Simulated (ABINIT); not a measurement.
# SrAlGeH (P3m1): a self-consistent loop beyond G0W0, cycle by cycle, part 2 of 2

How far does self-consistency move the gap of SrAlGeH (P3m1)?

ABINIT 10.8.3; LDA and many-body steps on it, plane waves. Known limits of the many-body steps: not at the basis limit; mesh may overstate the screening; no spin-orbit coupling; coarse k mesh.

So far. Step 5 (evGW0, cycle 1): Against G0W0 in ABINIT (3×3×2 mesh, 69 bands, screening to 106.1 eV, Godby-Needs plasmon pole), the gap moves by +0.094 eV. This first cycle still uses the starting levels; it takes the full correction, at all points of the mesh, and its linearised value is 1.359 eV. Step 6 (evGW0, cycle 2): Against the cycle before, the gap moves by −0.054 eV.

## 7. evGW0, cycle 3

Level of this step: evGW0 on LDA, plane waves, norm-conserving pseudopotentials (ABINIT).

run.abi reads:

```
acell 3*1.0 Angstrom
rprim 
  4.265790426783 0.000000000004 0.000000000000
  -2.132895213395 3.694282876813 0.000000000000
  0.000000000000 0.000000000000 4.967268000000
ntypat 4
znucl 38 13 32 1
natom 4
typat 1 2 3 4
xred 
  0.333333333333 0.666666666667 0.004601000000
  -0.000000000000 0.000000000000 0.458049000000
  0.666666666667 0.333333333333 0.561296000000
  -0.000000000000 0.000000000000 0.105252000000
pp_dirpath "pseudos"
pseudos "Sr.upf, Al.upf, Ge.upf, H.upf"
ecut 56
ngkpt 3 3 2
nshiftk 1
shiftk 0 0 0
kptopt 1
chksymbreak 0
istwfk *1
occopt 1
irdwfk 1
optdriver 4
nband 69
gwcalctyp 10
ecutsigx 56
symsigma 1
nkptgw 6
kptgw 
  0.0000000000 0.0000000000 0.0000000000
  0.3333333333 0.0000000000 0.0000000000
  0.3333333333 0.3333333333 0.0000000000
  0.0000000000 0.0000000000 0.5000000000
  0.3333333333 0.0000000000 0.5000000000
  0.3333333333 0.3333333333 0.5000000000
bdgw 
  14 23
  14 23
  14 23
  14 23
  14 23
  14 23
ecuteps 3.9
irdscr 1
ppmodel 1
irdqps 1
indata_prefix "in"
outdata_prefix "out"
tmpdata_prefix "tmp"
```

Command:

```bash
> OMP_NUM_THREADS=1 mpirun -n 8 abinit run.abi > log
```

Numbers of over 12 decimals in the logs are rounded to 6 here.

What it wrote:

```text
.Version 10.8.3 of ABINIT. v10.8.2 released Aug 2026.

 Symmetries : space group P3 m 1 (#156); Bravais hP (primitive hexag.)
[... echo of the input left out ...]
== DATASET  1 ==================================================================
-   mpi_nproc: 8, omp_nthreads: 1 (-1 if OMP is not activated)

--- !DatasetInfo
iteration_state: {dtset: 1, }
dimensions: {natom: 4, nkpt: 6, mband: 69, nsppol: 1, nspinor: 1, nspden: 1, mpw: 10645, }
cutoff_energies: {ecut:  56.0, pawecutdg:  -1.0, }
[...]
.  kptgw no:  4; Maximum DeltaE = (   0.008   0.000) for band index:  1
.  kptgw no:  5; Maximum DeltaE = (   0.013  -0.000) for band index:  1
.  kptgw no:  6; Maximum DeltaE = (   0.006   0.000) for band index:  2

== END DATASET(S) ==============================================================
================================================================================

 -outvars: echo values of variables after computation  --------
           etotal      0.0000000000E+00
            nband          69
             nkpt           6
          spgroup         156
 [... the other variables as echoed above ...]

 Calculation completed.
```

It took 20 s on 8 MPI ranks of Arm Neoverse V1, shared host; peak memory 2.9 GiB; 2.7 min of CPU time.

This step gave:

```yaml
quasiparticle_gap_on_the_mesh: 1.405 eV
gap_of_the_density_functional_on_the_mesh: 1.012 eV
k_of_the_valence_top: 0, 0, 0.5
k_of_the_conduction_bottom: 0.3333, 0, 0
least_direct_quasiparticle_gap_on_the_computed_points: 1.984 eV
```

Against the cycle before, the gap moves by +0.006 eV.

## 8. Screening, 3×3×2 mesh, 69 bands, screening to 106.1 eV

This step: RPA screening on LDA, plane waves, norm-conserving pseudopotentials.

Changes to run.abi since step 7:

```diff
@@ -25,26 +25,13 @@
 irdwfk 1
-optdriver 4
+optdriver 3
 nband 69
+ecuteps 3.9
+inclvkb 2
+awtr 1
+symchi 1
 gwcalctyp 10
-ecutsigx 56
-symsigma 1
-nkptgw 6
-kptgw 
-  0.0000000000 0.0000000000 0.0000000000
-  0.3333333333 0.0000000000 0.0000000000
-  0.3333333333 0.3333333333 0.0000000000
-  0.0000000000 0.0000000000 0.5000000000
-  0.3333333333 0.0000000000 0.5000000000
-  0.3333333333 0.3333333333 0.5000000000
-bdgw 
-  14 23
-  14 23
-  14 23
-  14 23
-  14 23
-  14 23
-ecuteps 3.9
-irdscr 1
-ppmodel 1
-irdqps 1
+mbpt_sciss 0.483 eV
+nqptdm 1
+qptdm 
+  0 0 0
 indata_prefix "in"
```

What it wrote:

```text
.Version 10.8.3 of ABINIT. v10.8.2 released Aug 2026.

 Symmetries : space group P3 m 1 (#156); Bravais hP (primitive hexag.)
[... echo of the input left out ...]
== DATASET  1 ==================================================================
-   mpi_nproc: 8, omp_nthreads: 1 (-1 if OMP is not activated)

--- !DatasetInfo
iteration_state: {dtset: 1, }
dimensions: {natom: 4, nkpt: 6, mband: 69, nsppol: 1, nspinor: 1, nspden: 1, mpw: 10645, }
cutoff_energies: {ecut:  56.0, pawecutdg:  -1.0, }
electrons: {nelect:   3.60000000E+01, charge:   0.00000000E+00, occopt:   1.00000000E+00, tsmear:   1.00000000E-02, }

 SCREENING: Calculation of the susceptibility and dielectric matrices

 Based on a program developped by R.W. Godby, V. Olevano, G. Onida, and L. Reining.
 Incorporated in ABINIT by V. Olevano, G.-M. Rignanese, and M. Torrent.
.Using double precision arithmetic ; gwpc =  8

[... cell and pseudopotentials left out ...]
--------------------------------------------------------------------------------

 ==== K-mesh for the wavefunctions ====
 Number of points in the irreducible wedge :     6
[... list of points left out ...]
 Together with  6 symmetry operations and time-reversal symmetry
 yields    18 points in the full Brillouin Zone.

 ==== Q-mesh for the screening function ====
 Number of points in the irreducible wedge :     6
[... list of points left out ...]
 Together with  6 symmetry operations and time-reversal symmetry
 yields    18 points in the full Brillouin Zone.

 setmesh: FFT mesh size selected  =    30x   30x   40
          total number of points  =        36000

 vcoul_init : cutoff-mode = AUXILIARY_FUNCTION
 q-points for optical limit:   1
     1)      0.000010    0.000020    0.000030

 Dielectric matrix will be calculated only for some
 selected q points provided by the user through the input variables
 nqptdm and qptdm

- screening: taking advantage of time-reversal symmetry
- Maximum band index for partially occupied states nbvw = 18
- Remaining bands to be divided among processors   nbcw = 51
- Number of bands treated by each node ~6

 rdqps: reading QP wavefunctions of the previous step
        looking for file in_QPS
 file not found, 1st iteration initialized with KS eigenelements

 screening : performing a first self-consistency
 update of the energies in W by a scissor operator
 applying a scissor operator of [eV] :   0.483

 Number of electrons calculated from density =   36.0000; Expected =   36.0000
 average of density, n =  0.068149
 r_s =    1.5187
 omega_plasma =   25.1817 [eV]

 calculating chi0 at frequencies [eV] :
  1    0.000000E+00    0.000000E+00
  2    0.000000E+00    2.518169E+01

--------------------------------------------------------------------------------
  q-point number  1        q = ( 0.000000, 0.000000, 0.000000) [r.l.u.]
--------------------------------------------------------------------------------
[... chi0 elements left out ...]
 For q-point:  0.000010 0.000020 0.000030
  dielectric constant =  21.7298
  dielectric constant without local fields =  24.1984

  Average fulfillment of the sum rule on Im[epsilon] for q-point    1 :     39.85  [%]
[... wings left out ...]
== END DATASET(S) ==============================================================
================================================================================

 -outvars: echo values of variables after computation  --------
           etotal      0.0000000000E+00
            nband          69
             nkpt           6
          spgroup         156
 [... the other variables as echoed above ...]

 Calculation completed.
```

It took 9.2 s on 8 MPI ranks; peak memory 1.6 GiB.

Numbers from this step:

```yaml
eps_infinity_with_local_fields_on_this_mesh_along_the_program_s_q_direction: 21.73
the_same_without_local_fields: 24.20
plasma_frequency: 25.18 eV
plane_waves_in_the_screening_matrix: 213
```

This screening uses the functional's bands under a rigid shift, the mean opening of the cycle before.

## 9. Screening, 3×3×2 mesh, 69 bands, screening to 106.1 eV

This step: RPA screening on LDA from quasiparticle energies, plane waves, norm-conserving pseudopotentials.

Changes to run.abi since step 8:

```diff
@@ -31,7 +31,11 @@
 symchi 1
+irdqps 1
 gwcalctyp 10
-mbpt_sciss 0.483 eV
-nqptdm 1
+nqptdm 5
 qptdm 
-  0 0 0
+  0.3333333333 0.0000000000 0.0000000000
+  0.3333333333 0.3333333333 0.0000000000
+  0.0000000000 0.0000000000 0.5000000000
+  0.3333333333 0.0000000000 0.5000000000
+  0.3333333333 0.3333333333 0.5000000000
 indata_prefix "in"
```

mrgscr.stdin reads:

```
2
merged
q0_SCR
out_SCR
1
```

Command:

```bash
> OMP_NUM_THREADS=1 mpirun -n 8 abinit run.abi > log; mrgscr < mrgscr.stdin
```

What it wrote:

```text
.Version 10.8.3 of ABINIT. v10.8.2 released Aug 2026.

 Symmetries : space group P3 m 1 (#156); Bravais hP (primitive hexag.)
[... echo of the input left out ...]
== DATASET  1 ==================================================================
-   mpi_nproc: 8, omp_nthreads: 1 (-1 if OMP is not activated)

--- !DatasetInfo
iteration_state: {dtset: 1, }
dimensions: {natom: 4, nkpt: 6, mband: 69, nsppol: 1, nspinor: 1, nspden: 1, mpw: 10645, }
cutoff_energies: {ecut:  56.0, pawecutdg:  -1.0, }
[...]
q-point number  1        q = ( 0.333333, 0.000000, 0.000000) [r.l.u.]
--------------------------------------------------------------------------------
[... chi0 elements left out ...]
  Average fulfillment of the sum rule on Im[epsilon] for q-point    2 :     45.90  [%]

--------------------------------------------------------------------------------
  q-point number  2        q = ( 0.333333, 0.333333, 0.000000) [r.l.u.]
--------------------------------------------------------------------------------
[... chi0 elements left out ...]
  Average fulfillment of the sum rule on Im[epsilon] for q-point    3 :     43.42  [%]

 [... 3 further q-points ...]
```

It took 9.7 s on 8 MPI ranks; peak memory 1.4 GiB.

Numbers from this step:

| Quantity | Value |
| --- | --- |
| plasma frequency | 25.18 eV |
| plane waves in the screening matrix | 213 |

This screening reads the quasiparticle levels of the cycle before.

## 10. evGW, cycle 1

This step: evGW on LDA, plane waves, norm-conserving pseudopotentials.

Changes to run.abi since step 9:

```diff
@@ -25,12 +25,10 @@
 irdwfk 1
-optdriver 3
+optdriver 4
 nband 69
-ecuteps 3.9
-inclvkb 2
-awtr 1
-symchi 1
-irdqps 1
 gwcalctyp 10
-nqptdm 5
-qptdm 
+ecutsigx 56
+symsigma 1
+nkptgw 6
+kptgw 
+  0.0000000000 0.0000000000 0.0000000000
   0.3333333333 0.0000000000 0.0000000000
@@ -40,2 +38,13 @@
   0.3333333333 0.3333333333 0.5000000000
+bdgw 
+  14 23
+  14 23
+  14 23
+  14 23
+  14 23
+  14 23
+ecuteps 3.9
+irdscr 1
+ppmodel 1
+irdqps 1
 indata_prefix "in"
```

Command:

```bash
> OMP_NUM_THREADS=1 mpirun -n 8 abinit run.abi > log
```

What it wrote:

```text
.Version 10.8.3 of ABINIT. v10.8.2 released Aug 2026.

 Symmetries : space group P3 m 1 (#156); Bravais hP (primitive hexag.)
[... echo of the input left out ...]
== DATASET  1 ==================================================================
-   mpi_nproc: 8, omp_nthreads: 1 (-1 if OMP is not activated)

--- !DatasetInfo
iteration_state: {dtset: 1, }
dimensions: {natom: 4, nkpt: 6, mband: 69, nsppol: 1, nspinor: 1, nspden: 1, mpw: 10645, }
cutoff_energies: {ecut:  56.0, pawecutdg:  -1.0, }
[...]
.  kptgw no:  4; Maximum DeltaE = (   0.055   0.000) for band index:  2
.  kptgw no:  5; Maximum DeltaE = (   0.045  -0.000) for band index:  1
.  kptgw no:  6; Maximum DeltaE = (   0.041   0.000) for band index:  1

== END DATASET(S) ==============================================================
================================================================================

 -outvars: echo values of variables after computation  --------
           etotal      0.0000000000E+00
            nband          69
             nkpt           6
          spgroup         156
 [... the other variables as echoed above ...]

 Calculation completed.
```

Elapsed: 21 s, on 8 MPI ranks; peak memory 2.9 GiB.

This step gave:

```
quasiparticle gap on the mesh                         : 1.462 eV
gap of the density functional on the mesh             : 1.012 eV
k of the valence top                                  : 0, 0, 0.5
k of the conduction bottom                            : 0.3333, 0, 0
least direct quasiparticle gap on the computed points : 2.046 eV
```

Against G0W0 in ABINIT (3×3×2 mesh, 69 bands, screening to 106.1 eV, Godby-Needs plasmon pole), the gap moves by +0.103 eV.

## 11. Screening, 3×3×2 mesh, 69 bands, screening to 106.1 eV

This step: RPA screening on LDA, plane waves, norm-conserving pseudopotentials.

Changes to run.abi since step 10:

```diff
@@ -25,26 +25,13 @@
 irdwfk 1
-optdriver 4
+optdriver 3
 nband 69
+ecuteps 3.9
+inclvkb 2
+awtr 1
+symchi 1
 gwcalctyp 10
-ecutsigx 56
-symsigma 1
-nkptgw 6
-kptgw 
-  0.0000000000 0.0000000000 0.0000000000
-  0.3333333333 0.0000000000 0.0000000000
-  0.3333333333 0.3333333333 0.0000000000
-  0.0000000000 0.0000000000 0.5000000000
-  0.3333333333 0.0000000000 0.5000000000
-  0.3333333333 0.3333333333 0.5000000000
-bdgw 
-  14 23
-  14 23
-  14 23
-  14 23
-  14 23
-  14 23
-ecuteps 3.9
-irdscr 1
-ppmodel 1
-irdqps 1
+mbpt_sciss 0.547 eV
+nqptdm 1
+qptdm 
+  0 0 0
 indata_prefix "in"
```

What it wrote:

```text
.Version 10.8.3 of ABINIT. v10.8.2 released Aug 2026.

 Symmetries : space group P3 m 1 (#156); Bravais hP (primitive hexag.)
[... echo of the input left out ...]
== DATASET  1 ==================================================================
-   mpi_nproc: 8, omp_nthreads: 1 (-1 if OMP is not activated)

--- !DatasetInfo
iteration_state: {dtset: 1, }
dimensions: {natom: 4, nkpt: 6, mband: 69, nsppol: 1, nspinor: 1, nspden: 1, mpw: 10645, }
cutoff_energies: {ecut:  56.0, pawecutdg:  -1.0, }
[...]
[... chi0 elements left out ...]
 For q-point:  0.000010 0.000020 0.000030
  dielectric constant =  21.2811
  dielectric constant without local fields =  23.6654

  Average fulfillment of the sum rule on Im[epsilon] for q-point    1 :     39.97  [%]
[... wings left out ...]
== END DATASET(S) ==============================================================
================================================================================

 -outvars: echo values of variables after computation  --------
           etotal      0.0000000000E+00
            nband          69
             nkpt           6
          spgroup         156
 [... the other variables as echoed above ...]

 Calculation completed.
```

It took 9.1 s on 8 MPI ranks; peak memory 1.6 GiB; 72 s of CPU time.

Numbers from this step:

| Quantity | Value |
| --- | --- |
| ε∞ with local fields, on this mesh, along the program's q direction | 21.28 |
| the same without local fields | 23.67 |
| plasma frequency | 25.18 eV |
| plane waves in the screening matrix | 213 |

This screening uses the functional's bands under a rigid shift, the mean opening of the cycle before.

## 12. Screening, 3×3×2 mesh, 69 bands, screening to 106.1 eV

This step: RPA screening on LDA from quasiparticle energies, plane waves, norm-conserving pseudopotentials.

Changes to run.abi since step 11:

```diff
@@ -31,7 +31,11 @@
 symchi 1
+irdqps 1
 gwcalctyp 10
-mbpt_sciss 0.547 eV
-nqptdm 1
+nqptdm 5
 qptdm 
-  0 0 0
+  0.3333333333 0.0000000000 0.0000000000
+  0.3333333333 0.3333333333 0.0000000000
+  0.0000000000 0.0000000000 0.5000000000
+  0.3333333333 0.0000000000 0.5000000000
+  0.3333333333 0.3333333333 0.5000000000
 indata_prefix "in"
```

mrgscr.stdin is that of step 9.

Command:

```bash
> OMP_NUM_THREADS=1 mpirun -n 8 abinit run.abi > log; mrgscr < mrgscr.stdin
```

What it wrote:

```text
.Version 10.8.3 of ABINIT. v10.8.2 released Aug 2026.

 Symmetries : space group P3 m 1 (#156); Bravais hP (primitive hexag.)
[... echo of the input left out ...]
== DATASET  1 ==================================================================
-   mpi_nproc: 8, omp_nthreads: 1 (-1 if OMP is not activated)

--- !DatasetInfo
iteration_state: {dtset: 1, }
dimensions: {natom: 4, nkpt: 6, mband: 69, nsppol: 1, nspinor: 1, nspden: 1, mpw: 10645, }
cutoff_energies: {ecut:  56.0, pawecutdg:  -1.0, }
[...]
q-point number  1        q = ( 0.333333, 0.000000, 0.000000) [r.l.u.]
--------------------------------------------------------------------------------
[... chi0 elements left out ...]
  Average fulfillment of the sum rule on Im[epsilon] for q-point    2 :     46.09  [%]

--------------------------------------------------------------------------------
  q-point number  2        q = ( 0.333333, 0.333333, 0.000000) [r.l.u.]
--------------------------------------------------------------------------------
[... chi0 elements left out ...]
  Average fulfillment of the sum rule on Im[epsilon] for q-point    3 :     43.55  [%]

 [... 3 further q-points ...]
```

It took 9.1 s on 8 MPI ranks; peak memory 1.4 GiB; 72 s of CPU time.

This step gave:

| Property | Result |
| --- | --- |
| plasma frequency | 25.18 eV |
| plane waves in the screening matrix | 213 |

This screening reads the quasiparticle levels of the cycle before.

## 13. evGW, cycle 2

This step: evGW on LDA, plane waves, norm-conserving pseudopotentials.

Changes to run.abi since step 12:

```diff
@@ -25,12 +25,10 @@
 irdwfk 1
-optdriver 3
+optdriver 4
 nband 69
-ecuteps 3.9
-inclvkb 2
-awtr 1
-symchi 1
-irdqps 1
 gwcalctyp 10
-nqptdm 5
-qptdm 
+ecutsigx 56
+symsigma 1
+nkptgw 6
+kptgw 
+  0.0000000000 0.0000000000 0.0000000000
   0.3333333333 0.0000000000 0.0000000000
@@ -40,2 +38,13 @@
   0.3333333333 0.3333333333 0.5000000000
+bdgw 
+  14 23
+  14 23
+  14 23
+  14 23
+  14 23
+  14 23
+ecuteps 3.9
+irdscr 1
+ppmodel 1
+irdqps 1
 indata_prefix "in"
```

Command:

```bash
> OMP_NUM_THREADS=1 mpirun -n 8 abinit run.abi > log
```

What it wrote:

```text
.Version 10.8.3 of ABINIT. v10.8.2 released Aug 2026.

 Symmetries : space group P3 m 1 (#156); Bravais hP (primitive hexag.)
[... echo of the input left out ...]
== DATASET  1 ==================================================================
-   mpi_nproc: 8, omp_nthreads: 1 (-1 if OMP is not activated)

--- !DatasetInfo
iteration_state: {dtset: 1, }
dimensions: {natom: 4, nkpt: 6, mband: 69, nsppol: 1, nspinor: 1, nspden: 1, mpw: 10645, }
cutoff_energies: {ecut:  56.0, pawecutdg:  -1.0, }
[...]
.  kptgw no:  4; Maximum DeltaE = (   0.001  -0.001) for band index:  1
.  kptgw no:  5; Maximum DeltaE = (   0.008  -0.000) for band index:  1
.  kptgw no:  6; Maximum DeltaE = (   0.001  -0.000) for band index:  1

== END DATASET(S) ==============================================================
================================================================================

 -outvars: echo values of variables after computation  --------
           etotal      0.0000000000E+00
            nband          69
             nkpt           6
          spgroup         156
 [... the other variables as echoed above ...]

 Calculation completed.
```

Wall time 20 s (8 MPI ranks); peak memory 2.9 GiB; 2.7 min of CPU time.

Numbers from this step:

- quasiparticle gap on the mesh: 1.465 eV
- gap of the density functional on the mesh: 1.012 eV
- k of the valence top: 0, 0, 0.5
- k of the conduction bottom: 0.3333, 0, 0
- least direct quasiparticle gap on the computed points: 2.047 eV

Against the cycle before, the gap moves by +0.003 eV.

## 14. The runs together

Times are wall times on 8 MPI ranks of Arm Neoverse V1, shared host, good to a factor of about two. A run's time includes the screening step that it read.

```csv
run,mesh,bands,screening cutoff (eV),DFT gap (eV),gap on the mesh (eV),direct (eV),ε∞ used,time
G0W0,3×3×2,69,106.1,1.012,1.359,1.922,26.00,21 s
"evGW0, cycle 1",3×3×2,69,106.1,1.012,1.453,2.089,26.00,34 s
"evGW0, cycle 2",3×3×2,69,106.1,1.012,1.399,1.964,26.00,34 s
"evGW0, cycle 3",3×3×2,69,106.1,1.012,1.405,1.984,26.00,34 s
"evGW, cycle 1",3×3×2,69,106.1,1.012,1.462,2.046,21.73,39 s
"evGW, cycle 2",3×3×2,69,106.1,1.012,1.465,2.047,21.28,38 s
```

## 15. Results

| Item | Value |
| --- | --- |
| G0W0 | 1.359 eV |
| evGW0, cycle 1 | 1.453 eV |
| evGW0, cycle 2 | 1.399 eV |
| evGW0, cycle 3 | 1.405 eV |
| evGW, cycle 1 | 1.462 eV |
| evGW, cycle 2 | 1.465 eV |
| known limits | not at the basis limit; mesh may overstate the screening; no spin-orbit coupling; coarse k mesh |

Only the bands that the input lists are updated; the others, empty or deep, keep the functional's energies or take a rigid shift. The evGW loop starts from the last levels of evGW0, so its cycles and time come on top of those. evGW0 ends at 1.41 eV, +0.05 eV from G0W0, after 3 cycles that took 61 s beside the first screening; the last moved the gap by 0.006 eV. evGW ends at 1.46 eV, +0.11 eV from G0W0, after 2 cycles that took 78 s beside the first screening; the last moved the gap by 0.003 eV. The first cycle of evGW0 takes the full correction, without the factor Z, so it overshoots the one-shot value. Bands and cutoff are finite, so the gap is not at the basis limit. The miss can reach some tenths of an eV and take either sign; the mesh is an error of its own. A denser mesh or path gives a starting gap of 0.66 eV: the GW mesh misses a band edge, so its gaps are not the fundamental one. The 3×3×2 mesh is coarse for this cell, which bears on the long-range parts of exchange and screening. For the LDA start: The RPA ε∞ on this mesh reaches over 25; with a narrow direct gap a coarse mesh can overstate it, and the correction is then too small. In the updated screening the q = 0 part is built from Kohn-Sham bands under a rigid shift, the other q from the quasiparticle levels. The many-body steps are scalar-relativistic: spin-orbit coupling is not in them.

[Paths, hosts, dates, memory and timing lines, banners, echoed tables and standing remarks are left out of the program output.]

[Logs are printed without paths, hosts, clocks, repeated set-up lines and the standing remarks that a program may print on its own settings, such as how far it seeks lower states.]

[Runs of the session that timed out or met a known fault of the program may be left out.]

[Hosts, paths, dates, database ids (printed as entryN), source tags and the programs' standing remarks are cut or masked in the printed files.]

[G0W0 gaps are taken among the corrected bands and points alone; a level outside them can change the order at an edge.]

[Where the unnamed code stands beside ABINIT at settings called matched, ABINIT's density can come from a denser mesh and the files from another edition; pairs whose starting gaps differed by over 0.03 eV were left out, so agreement reads better than it is.]
